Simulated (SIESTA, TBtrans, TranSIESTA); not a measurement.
# Green-function transport: 1,3-propanediamine between two Au chains (relaxed at zero bias, lead layers held), part 3 of 5

The experiment to be met: break-junction conductances of alkanediamines with 2 to 8 carbon atoms on gold decay with β = 0.91 ± 0.03 per methylene group (Single-molecule circuits with well-defined molecular conductance (2006), arXiv cond-mat/0603281). Which level of theory is enough for the transmission of 1,3-propanediamine between two Au chains (relaxed at zero bias, lead layers held)? The current runs along the third cell vector; the first and last atoms are layers of the leads.

SIESTA 5.4.2, TranSIESTA 5.4.2 and TBtrans 5.4.2; PBE, numerical atomic orbitals (DZP), PseudoDojo norm-conserving files converted to PSML; other levels are named step by step (the session's first sound run).

So far. Step 3 (The electrode): SIESTA lists orbital radii in bohr. The longest on the lead's atoms, 6.13 bohr, is 3.24 Å, so two such orbitals overlap up to 6.49 Å; the nearest atoms of layers two apart are 10.40 Å apart. The projectors of the pseudopotentials let the Hamiltonian reach a little farther than the overlap. Step 4 (The junction at zero bias, case PBE, DZP): The open region is not held to a fixed charge; it ends 0.12 electron under neutrality, which is much: levels can be shifted.

## 5. Transmission at zero bias, case PBE, DZP

This step: PBE, numerical atomic orbitals (DZP), PseudoDojo norm-conserving files converted to PSML; open system by non-equilibrium Green functions (TBtrans 5.4.2).

T(E) comes from the Green function of the saved Hamiltonian with both leads attached, energy by energy.

TBT.fdf

```
TS.Voltage 0 eV
%block TBT.k
  1 0 0 0.0
  0 1 0 0.0
  0 0 1 0.0
%endblock TBT.k
%block TBT.Contour.line
  from -2.0125 eV to 2.0125 eV
  delta 0.025 eV
  method mid-rule
%endblock TBT.Contour.line
TBT.T.Bulk true
TBT.DOS.Gf true
TBT.T.Eig 3
TBT.Elecs.Eta 0.0001 eV
TBT.DOS.A true
TBT.Current.Orb true
%include DEV.fdf
```

Launch:

```sh
$ OMP_NUM_THREADS=1 mpirun -n 4 tbtrans TBT.fdf > dzp.tbt0.out
```

The log of the run:

```text
[set-up: chosen lines alone; mixer, timer, moment and ruler lines and repeats of a warning are left out throughout]
                           *  WELCOME TO TBtrans  *
reinit: Reading from file TBT.fdf
reinit: System Label: DEV
tbt: Number of transport k-points = 1
tbt: Electronic temperature (reference)             =  300.0000 K
tbt: No applied bias
tbt:           >> Electrodes <<
tbt: >> Left
tbt:   Chemical shift                               =    0.000000 eV
tbt:   Electronic temperature                       =  300.000000 K
tbt:   Electrode self-energy imaginary Eta          =  0.1000E-03 eV
tbt: >> Right
tbt:   Chemical shift                               =    0.000000 eV
tbt:   Electronic temperature                       =  300.000000 K
tbt:   Electrode self-energy imaginary Eta          =  0.1000E-03 eV
ts:              >> TBtrans contour <<
 Left principal cell is perfect!
 Right principal cell is perfect!
Region (19): [A]-device
  [ 4 -- 22 ]
  [ 1 -- 3 ]
  [ 4 -- 5 ]
  [ 23 -- 25 ]
  [ 21 -- 22 ]
Region (4): [TRI] device region
tbt: [memory] sum of electrode and sparse: 1.575 MB
tbt: Estimated file size of DEV.TBT.nc: 14.684 MB
[...]
Currents (ensure entire Fermi function window):
Left -> Right, V [V] / I [A]:  0.00000     V /  0.00000     A
Left -> Right, V [V] / P [W]:  0.00000     V /  0.00000     W
```

It took 1.9 s on 4 MPI ranks of Arm Neoverse V2, shared host; peak memory 0.22 GiB.

This step gave:

* transmission at the Fermi level: 0.02031
* open channels of the lead: 0.9996
* conductance: 0.02107 G₀
* thermopower: 23.73 μV/K

One spin. Transmission against energy, zero at the Fermi level:

| energy (eV) | transmission |
| --- | --- |
| -2.000 | 0.158 |
| -1.975 | 0.350 |
| -1.900 | 0.0517 |
| -1.800 | 0.0191 |
| -1.700 | 0.00593 |
| -1.600 | 0.00381 |
| -1.500 | 0.00524 |
| -1.400 | 0.00783 |
| -1.300 | 0.0111 |
| -1.200 | 0.0155 |
| -1.100 | 0.0227 |
| -1.025 | 0.0397 |
| -1.000 | 0.0337 |
| -0.900 | 0.0253 |
| -0.800 | 0.0214 |
| -0.700 | 0.0188 |
| -0.600 | 0.0175 |
| -0.500 | 0.0167 |
| -0.400 | 0.0163 |
| -0.300 | 0.0161 |
| -0.200 | 0.0157 |
| -0.100 | 0.0217 |
| 0.000 | 0.0203 |
| 0.100 | 0.0139 |
| 0.200 | 0.0110 |
| 0.300 | 0.00907 |
| 0.400 | 0.00768 |
| 0.500 | 0.00663 |
| 0.600 | 0.00580 |
| 0.700 | 0.00512 |
| 0.800 | 0.00455 |
| 0.900 | 0.00406 |
| 1.000 | 0.00363 |
| 1.100 | 0.00324 |
| 1.200 | 0.00289 |
| 1.300 | 0.00256 |
| 1.400 | 0.00225 |
| 1.500 | 0.00196 |
| 1.600 | 0.00169 |
| 1.700 | 0.00143 |
| 1.800 | 0.00118 |
| 1.900 | 9.4e-4 |
| 2.000 | 7.2e-4 |

Mulliken DOS an atom, one spin over height of the atomic layer and energy from the Fermi level.

log10 of the mean of each cell in states/eV. Values, 12 rows by 9 columns:
```
-1.1 -1.1 -2.1 -2.7 -3.0 -2.7 -2.1 -1.1 -1.1
-1.2 -1.1 -2.1 -2.8 -3.1 -2.8 -2.1 -1.1 -1.2
-1.2 -1.0 -2.1 -2.8 -3.2 -2.8 -2.1 -1.0 -1.2
-1.3 -1.0 -2.1 -2.9 -3.1 -2.9 -2.1 -1.0 -1.3
-1.3 -0.9 -2.1 -2.9 -3.1 -2.9 -2.1 -0.9 -1.3
-0.8 -0.9 -2.0 -2.8 -2.9 -2.8 -2.0 -0.9 -0.8
 0.3 -0.5 -2.0 -2.6 -2.8 -2.6 -2.0 -0.5  0.3
 0.3 -0.4 -2.0 -2.6 -2.8 -2.6 -2.0 -0.4  0.3
 0.7 -0.3 -1.9 -2.6 -2.7 -2.6 -1.9 -0.3  0.7
 0.2 -0.2 -2.0 -2.6 -2.8 -2.6 -2.0 -0.2  0.2
-0.2  0.0 -2.2 -2.6 -2.9 -2.6 -2.2  0.0 -0.2
-0.4  0.8 -1.5 -2.3 -2.4 -2.3 -1.5  0.8 -0.4
```
Columns: height of the atomic layer (Å) from 9.05 to 23.0 (not evenly spaced); rows upwards: energy from the Fermi level (eV) from -2 to 2.

One spin. The open channels of the lead by energy, zero at the Fermi level:

energy (eV), open channels of the lead and a bar from the least value:
```
   -2.000       3.00 ############
   -1.900       3.00 ############
   -1.800       3.00 ############
   -1.700       3.00 ############
   -1.600       3.00 ############
   -1.500       3.00 ############
   -1.400       3.00 ############
   -1.300       3.00 ############
   -1.200       3.00 ############
   -1.100       4.99 ########################
   -1.000       5.99 ##############################
   -0.900       5.99 ##############################
   -0.800       5.99 ##############################
   -0.700       4.00 ##################
   -0.600       4.00 ##################
   -0.500       4.00 ##################
   -0.400       4.00 ##################
   -0.300       4.00 ##################
   -0.200       4.00 ##################
   -0.100       3.00 ############
    0.000       1.00 
    0.100       1.00 
    0.200       1.00 
    0.300       1.00 
    0.400       1.00 
    0.500       1.00 
    0.600       1.00 
    0.700       1.00 
    0.800       1.00 
    0.900       1.00 
    1.000       1.00 
    1.100       1.00 
    1.200       1.00 
    1.300       1.00 
    1.400       1.00 
    1.500       1.00 
    1.600       1.00 
    1.700       1.00 
    1.800       1.00 
    1.900       1.00 
    2.000       1.00
```

Eigenchannel transmission against energy, zero at the Fermi level:

| energy (eV) | channel 1 | channel 2 | channel 3 |
| --- | --- | --- | --- |
| -2.000 | 0.143 | 0.0134 | 0.00129 |
| -1.900 | 0.0516 | 9.5e-6 | 1.4e-6 |
| -1.800 | 0.0190 | 5.3e-5 | 1.1e-5 |
| -1.700 | 0.00584 | 8.1e-5 | 1.0e-5 |
| -1.600 | 0.00380 | 9.8e-6 | 3.4e-6 |
| -1.500 | 0.00521 | 1.9e-5 | 9.3e-6 |
| -1.400 | 0.00778 | 4.1e-5 | 8.8e-6 |
| -1.300 | 0.0111 | 4.6e-5 | 8.5e-6 |
| -1.200 | 0.0154 | 4.2e-5 | 8.3e-6 |
| -1.100 | 0.0226 | 3.4e-5 | 8.2e-6 |
| -1.000 | 0.0336 | 2.2e-5 | 8.2e-6 |
| -0.900 | 0.0252 | 2.6e-5 | 8.2e-6 |
| -0.800 | 0.0214 | 2.9e-5 | 8.4e-6 |
| -0.700 | 0.0187 | 3.2e-5 | 8.8e-6 |
| -0.600 | 0.0175 | 3.4e-5 | 9.3e-6 |
| -0.500 | 0.0167 | 3.7e-5 | 9.9e-6 |
| -0.400 | 0.0162 | 3.9e-5 | 1.1e-5 |
| -0.300 | 0.0160 | 4.1e-5 | 1.1e-5 |
| -0.200 | 0.0157 | 3.8e-5 | 1.1e-5 |
| -0.100 | 0.0217 | 3.0e-5 | 9.0e-6 |
| 0.000 | 0.0203 | 4.6e-11 | 6.2e-12 |
| 0.100 | 0.0139 | 1.2e-12 | 1.1e-13 |
| 0.200 | 0.0110 | 2.8e-13 | 2.1e-14 |
| 0.300 | 0.00907 | 1.1e-13 | 6.6e-15 |
| 0.400 | 0.00768 | 5.1e-14 | 2.7e-15 |
| 0.500 | 0.00663 | 2.9e-14 | 1.4e-15 |
| 0.600 | 0.00580 | 1.8e-14 | 7.5e-16 |
| 0.700 | 0.00512 | 1.2e-14 | 4.5e-16 |
| 0.800 | 0.00455 | 9.2e-15 | 3.0e-16 |
| 0.900 | 0.00406 | 7.3e-15 | 2.1e-16 |
| 1.000 | 0.00363 | 6.1e-15 | 1.5e-16 |
| 1.100 | 0.00324 | 5.4e-15 | 1.1e-16 |
| 1.200 | 0.00289 | 5.0e-15 | 9.1e-17 |
| 1.300 | 0.00256 | 4.9e-15 | 7.4e-17 |
| 1.400 | 0.00225 | 5.0e-15 | 6.2e-17 |
| 1.500 | 0.00196 | 5.3e-15 | 5.6e-17 |
| 1.600 | 0.00169 | 6.0e-15 | 5.0e-17 |
| 1.700 | 0.00143 | 7.1e-15 | 4.6e-17 |
| 1.800 | 0.00118 | 8.9e-15 | 4.4e-17 |
| 1.900 | 9.4e-4 | 1.2e-14 | 4.3e-17 |
| 2.000 | 7.2e-4 | 1.7e-14 | 4.1e-17 |

The conductance is 0.0211 G0. By hand: With G0 = 2e²/h = 77.48 µS, G = 0.0211 × 77.48 µS = 1.63 µS, a resistance of 612 kΩ.

## 6. Self-consistent junction, 0 V, case functional LDA

This step: LDA, numerical atomic orbitals (DZP), PseudoDojo norm-conserving files converted to PSML; open system by non-equilibrium Green functions (TranSIESTA 5.4.2).

Changed here: functional LDA. The functional moves the levels of the channel against the Fermi level. The electrode was run again at this level first.

DEV.fdf

```
SystemLabel DEV
NumberOfAtoms 25
NumberOfSpecies 4
%block ChemicalSpeciesLabel
  1 79 Au
  2 1 H
  3 7 N
  4 6 C
%endblock ChemicalSpeciesLabel
LatticeConstant 1.0 Ang
%block LatticeVectors
  9.466413 0.000000 0.000000
  0.000000 9.000000 0.000000
  0.000000 0.000000 32.036877
%endblock LatticeVectors
AtomicCoordinatesFormat Ang
%block AtomicCoordinatesAndAtomicSpecies
  4.733207 4.500000 1.300000 1
  4.733207 4.500000 3.900000 1
  4.733207 4.500000 6.500000 1
  4.749726 4.500000 9.053708 1
  4.755377 4.500006 11.549659 1
  3.298658 3.668173 13.523510 2
  3.298552 5.332031 13.523480 2
  3.916551 4.499772 13.533591 3
  5.434880 3.602752 14.686757 2
  5.434866 5.397208 14.686786 2
  4.770430 4.500083 14.738356 4
  3.252279 3.604435 16.018434 2
  3.252268 5.395562 16.018436 2
  3.928975 4.499973 16.018422 4
  4.770430 4.500028 17.298481 4
  5.434868 5.397202 17.350073 2
  5.434876 3.602772 17.350082 2
  3.916516 4.499921 18.503227 3
  3.298552 5.331948 18.513333 2
  3.298604 3.668115 18.513347 2
  4.755371 4.500004 20.487159 1
  4.749741 4.500000 22.983158 1
  4.733207 4.500000 25.536877 1
  4.733207 4.500000 28.136877 1
  4.733207 4.500000 30.736877 1
%endblock AtomicCoordinatesAndAtomicSpecies
XC.Functional LDA
XC.Authors PW92
PAO.BasisSize DZP
PAO.EnergyShift 0.01 Ry
PAO.SplitNorm 0.15
Mesh.Cutoff 300 Ry
ElectronicTemperature 300 K
Spin non-polarized
MaxSCFIterations 200
SCF.MustConverge true
SCF.DM.Tolerance 0.002
SCF.H.Tolerance 0.03 eV
TS.SCF.DM.Tolerance 0.0001
TS.SCF.H.Tolerance 2.205e-04 Ry
SCF.Mixer.Method Pulay
SCF.Mixer.Weight 0.1
SCF.Mixer.History 10
WriteMullikenPop 1
%block kgrid.MonkhorstPack
  1 0 0 0.0
  0 1 0 0.0
  0 0 5 0.0
%endblock kgrid.MonkhorstPack
%block TS.Elecs
  Left
  Right
%endblock TS.Elecs
%block TS.Elec.Left
  HS ELEC.TSHS
  DM-init bulk
  chemical-potential Left
  semi-inf-direction -A3
  electrode-position 1
  bulk true
  Eta 0.0001 eV
  Out-of-core true
  tbt.Out-of-core false
%endblock TS.Elec.Left
%block TS.Elec.Right
  HS ELEC.TSHS
  DM-init bulk
  chemical-potential Right
  semi-inf-direction +A3
  electrode-position end -1
  bulk true
  Eta 0.0001 eV
  Out-of-core true
  tbt.Out-of-core false
%endblock TS.Elec.Right
%block TS.ChemPots
  Left
  Right
%endblock TS.ChemPots
%block TS.ChemPot.Left
  mu V/2
  contour.eq
    begin
      C-Left
      T-Left
    end
%endblock TS.ChemPot.Left
%block TS.Contour.C-Left
  part circle
  from -130.0 eV + V/2 to -10 kT + V/2
  points 40
  method g-legendre
%endblock TS.Contour.C-Left
%block TS.Contour.T-Left
  part tail
  from prev to inf
  points 10
  method g-fermi
%endblock TS.Contour.T-Left
%block TS.ChemPot.Right
  mu -V/2
  contour.eq
    begin
      C-Right
      T-Right
    end
%endblock TS.ChemPot.Right
%block TS.Contour.C-Right
  part circle
  from -130.0 eV - V/2 to -10 kT - V/2
  points 40
  method g-legendre
%endblock TS.Contour.C-Right
%block TS.Contour.T-Right
  part tail
  from prev to inf
  points 10
  method g-fermi
%endblock TS.Contour.T-Right
TS.Elecs.Neglect.Principal true
TS.Contours.Eq.Pole 2.5 eV
%block TS.Contours.nEq
  neq
%endblock TS.Contours.nEq
%block TS.Contour.nEq.neq
  part line
  from -|V|/2 - 5 kT to |V|/2 + 5 kT
  delta 0.02 eV
  method mid-rule
%endblock TS.Contour.nEq.neq
SaveElectrostaticPotential true
DM.UseSaveDM true
SolutionMethod transiesta
TS.Voltage 0 eV
TS.SCF.dQ.Converge false
TS.Contours.nEq.Eta 0.005 eV
```

Launch:

```sh
$ OMP_NUM_THREADS=1 mpirun -n 4 siesta DEV.fdf > lda.scf0.out
```

The log of the run:

```text
[...]
initatomlists: Number of atoms, orbitals, and projectors:     25   305   340
siesta: k-grid: Number of k-points = 3
ts: Voltage                                         =    0.0000 Volts
Attempting to read DM, EDM from TSDE file... Failed...
Attempting to read DM from file... Failed...
InitMesh: MESH = 100 x 96 x 360 = 3456000
[...]
iscf     Eharris(eV)        E_KS(eV)     FreeEng(eV)     dDmax    Ef(eV) dHmax(eV)
[...]
ts-scf:   10   -48661.768432   -48661.788512   -48661.788512  0.000953 -5.512250  0.008674
[...]
ts-q:   107.504    56.546     0.413    56.546     0.413 -0.125E+00
ts-scf:   13   -48661.799129   -48661.799865   -48661.799865  0.000027 -5.512250  0.000387
[...]
SCF Convergence by DM+H criterion
max |DM_out - DM_in|         :     0.0000268254
max |H_out - H_in|      (eV) :     0.0003866886
     Q(TS) - Q(dev)          :    -0.1250776907
SCF cycle converged after 13 iterations
Total charge                  [Q]  :    221.87492
Excess charge                [dQ]  : -1.25078E-01
siesta:         Total =  -41319.523837
siesta:         Fermi =      -5.512250
dhscf: Vacuum level (max, mean) =    0.098472   -0.672786 eV
Job completed
```

Wall time 17 s (4 MPI ranks); peak memory 1.2 GiB.

The open region is not held to a fixed charge; it ends 0.12 electron under neutrality, which is much: levels can be shifted. The largest force on an atom between the electrode layers and over 3 Å from them is 0.61 eV/Å.

## 7. T(E) at 0 V, case functional LDA

This step: LDA, numerical atomic orbitals (DZP), PseudoDojo norm-conserving files converted to PSML; open system by non-equilibrium Green functions (TBtrans 5.4.2).

TBT.fdf is that of step 5.

Launch:

```sh
$ OMP_NUM_THREADS=1 mpirun -n 4 tbtrans TBT.fdf > lda.tbt0.out
```

The log of the run:

```text
[set-up: chosen lines alone; mixer, timer, moment and ruler lines and repeats of a warning are left out throughout]
                           *  WELCOME TO TBtrans  *
reinit: Reading from file TBT.fdf
reinit: System Label: DEV
tbt: Number of transport k-points = 1
tbt: Electronic temperature (reference)             =  300.0000 K
tbt: No applied bias
tbt:           >> Electrodes <<
tbt: >> Left
tbt:   Chemical shift                               =    0.000000 eV
tbt:   Electronic temperature                       =  300.000000 K
[...]
tbt:   Electronic temperature                       =  300.000000 K
tbt:   Electrode self-energy imaginary Eta          =  0.1000E-03 eV
ts:              >> TBtrans contour <<
 Left principal cell is perfect!
 Right principal cell is perfect!
Region (19): [A]-device
  [ 4 -- 22 ]
  [ 1 -- 3 ]
  [ 4 -- 5 ]
  [ 23 -- 25 ]
  [ 21 -- 22 ]
Region (4): [TRI] device region
tbt: [memory] sum of electrode and sparse: 1.575 MB
tbt: Estimated file size of DEV.TBT.nc: 14.684 MB
[...]
Currents (ensure entire Fermi function window):
Left -> Right, V [V] / I [A]:  0.00000     V /  0.00000     A
Left -> Right, V [V] / P [W]:  0.00000     V /  0.00000     W
```

Wall time 1.9 s (4 MPI ranks); peak memory 0.23 GiB.

One spin. Table of transmission by energy, zero at the Fermi level:

| energy (eV) | transmission |
| --- | --- |
| -2.000 | 0.0420 |
| -1.925 | 0.522 |
| -1.800 | 0.0265 |
| -1.600 | 0.00373 |
| -1.400 | 0.00830 |
| -1.200 | 0.0167 |
| -1.000 | 0.0319 |
| -0.800 | 0.0219 |
| -0.600 | 0.0182 |
| -0.400 | 0.0170 |
| -0.200 | 0.0165 |
| 0.000 | 0.0247 |
| 0.200 | 0.0120 |
| 0.400 | 0.00815 |
| 0.600 | 0.00604 |
| 0.800 | 0.00468 |
| 1.000 | 0.00369 |
| 1.200 | 0.00290 |
| 1.400 | 0.00223 |
| 1.600 | 0.00164 |
| 1.800 | 0.00112 |
| 2.000 | 6.6e-4 |

The conductance is 0.0241 G0, 14 % over that of the case PBE, DZP.

## 8. The junction at zero bias, case basis DZ

This step: PBE, numerical atomic orbitals (DZ), PseudoDojo norm-conserving files converted to PSML; open system by non-equilibrium Green functions (TranSIESTA 5.4.2).

Changed here: basis DZ. A smaller basis is cheaper as a rule and a larger one more complete; the conductance shows what that is worth. The electrode was run again at this level first.

Changes to DEV.fdf since step 6:

```diff
@@ -43,5 +43,5 @@
 %endblock AtomicCoordinatesAndAtomicSpecies
-XC.Functional LDA
-XC.Authors PW92
-PAO.BasisSize DZP
+XC.Functional GGA
+XC.Authors PBE
+PAO.BasisSize DZ
 PAO.EnergyShift 0.01 Ry
```

Launch:

```sh
$ OMP_NUM_THREADS=1 mpirun -n 4 siesta DEV.fdf > dz.scf0.out
```

The log of the run:

```text
[...]
initatomlists: Number of atoms, orbitals, and projectors:     25   220   340
siesta: k-grid: Number of k-points = 3
ts: Voltage                                         =    0.0000 Volts
Attempting to read DM, EDM from TSDE file... Failed...
Attempting to read DM from file... Failed...
InitMesh: MESH = 100 x 96 x 360 = 3456000
[...]
iscf     Eharris(eV)        E_KS(eV)     FreeEng(eV)     dDmax    Ef(eV) dHmax(eV)
[...]
ts-scf:   11   -48931.171261   -48931.162599   -48931.162599  0.000562 -4.834102  0.004792
[...]
ts-q:   107.705    56.763     0.161    56.763     0.161 -0.211E+00
ts-scf:   14   -48931.161320   -48931.161246   -48931.161246  0.000012 -4.834102  0.000319
[...]
SCF Convergence by DM+H criterion
max |DM_out - DM_in|         :     0.0000115814
max |H_out - H_in|      (eV) :     0.0003189297
     Q(TS) - Q(dev)          :    -0.2114099316
SCF cycle converged after 14 iterations
Total charge                  [Q]  :    221.78859
Excess charge                [dQ]  : -2.11410E-01
siesta:         Total =  -41493.345668
siesta:         Fermi =      -4.834102
dhscf: Vacuum level (max, mean) =    0.115033   -0.754048 eV
Job completed
```

The job ended after 21 s (4 MPI ranks; peak memory 1.1 GiB).

The open region is not held to a fixed charge; it ends 0.21 electron under neutrality, which is much: levels can be shifted.

## 9. T(E) at 0 V, case basis DZ

This step: PBE, numerical atomic orbitals (DZ), PseudoDojo norm-conserving files converted to PSML; open system by non-equilibrium Green functions (TBtrans 5.4.2).

TBT.fdf is that of step 7.

Launch:

```sh
$ OMP_NUM_THREADS=1 mpirun -n 4 tbtrans TBT.fdf > dz.tbt0.out
```

The log of the run:

```text
[set-up: chosen lines alone; mixer, timer, moment and ruler lines and repeats of a warning are left out throughout]
                           *  WELCOME TO TBtrans  *
reinit: Reading from file TBT.fdf
reinit: System Label: DEV
tbt: Number of transport k-points = 1
tbt: Electronic temperature (reference)             =  300.0000 K
tbt: No applied bias
tbt:           >> Electrodes <<
tbt: >> Left
tbt:   Chemical shift                               =    0.000000 eV
tbt:   Electronic temperature                       =  300.000000 K
[...]
tbt:   Electronic temperature                       =  300.000000 K
tbt:   Electrode self-energy imaginary Eta          =  0.1000E-03 eV
ts:              >> TBtrans contour <<
 Left principal cell is perfect!
 Right principal cell is perfect!
Region (19): [A]-device
  [ 4 -- 22 ]
  [ 1 -- 3 ]
  [ 4 -- 5 ]
  [ 23 -- 25 ]
  [ 21 -- 22 ]
Region (4): [TRI] device region
tbt: [memory] sum of electrode and sparse: 717.227 kB
tbt: Estimated file size of DEV.TBT.nc: 5.371 MB
[...]
Currents (ensure entire Fermi function window):
Left -> Right, V [V] / I [A]:  0.00000     V /  0.00000     A
Left -> Right, V [V] / P [W]:  0.00000     V /  0.00000     W
```

The job ended after 1.3 s (4 MPI ranks; peak memory 0.23 GiB).

One spin. Table of transmission by energy, zero at the Fermi level:

| energy (eV) | transmission |
| --- | --- |
| -2.000 | 0.00316 |
| -1.900 | 0.00346 |
| -1.800 | 0.00517 |
| -1.700 | 0.00704 |
| -1.600 | 0.00892 |
| -1.500 | 0.0110 |
| -1.400 | 0.0138 |
| -1.300 | 0.0187 |
| -1.200 | 0.0343 |
| -1.175 | 0.0471 |
| -1.100 | 0.0216 |
| -1.000 | 0.0159 |
| -0.900 | 0.0136 |
| -0.800 | 0.0124 |
| -0.700 | 0.0116 |
| -0.600 | 0.0112 |
| -0.500 | 0.0110 |
| -0.400 | 0.0109 |
| -0.300 | 0.0108 |
| -0.200 | 0.0103 |
| -0.100 | 0.0133 |
| -0.025 | 0.0172 |
| 0.000 | 0.0170 |
| 0.100 | 0.0133 |
| 0.200 | 0.0122 |
| 0.300 | 0.0113 |
| 0.400 | 0.0106 |
| 0.500 | 0.00987 |
| 0.600 | 0.00922 |
| 0.700 | 0.00859 |
| 0.800 | 0.00799 |
| 0.900 | 0.00741 |
| 1.000 | 0.00684 |
| 1.100 | 0.00631 |
| 1.200 | 0.00579 |
| 1.300 | 0.00529 |
| 1.400 | 0.00482 |
| 1.500 | 0.00438 |
| 1.600 | 0.00395 |
| 1.700 | 0.00355 |
| 1.800 | 0.00317 |
| 1.900 | 0.00281 |
| 2.000 | 0.00247 |

The conductance is 0.0156 G0, 26 % under that of the case PBE, DZP.

(Part 3 of 5 ends here.)

[Logs are printed without paths, hosts, clocks, repeated set-up lines and the standing remarks that a program may print on its own settings, such as how far it seeks lower states.]

[Hosts, paths, dates, database ids (printed as entryN), source tags and the programs' standing remarks are cut or masked in the printed files.]

[The hand estimate by Mott's formula is printed only where it lies within 25 % of the full integral.]
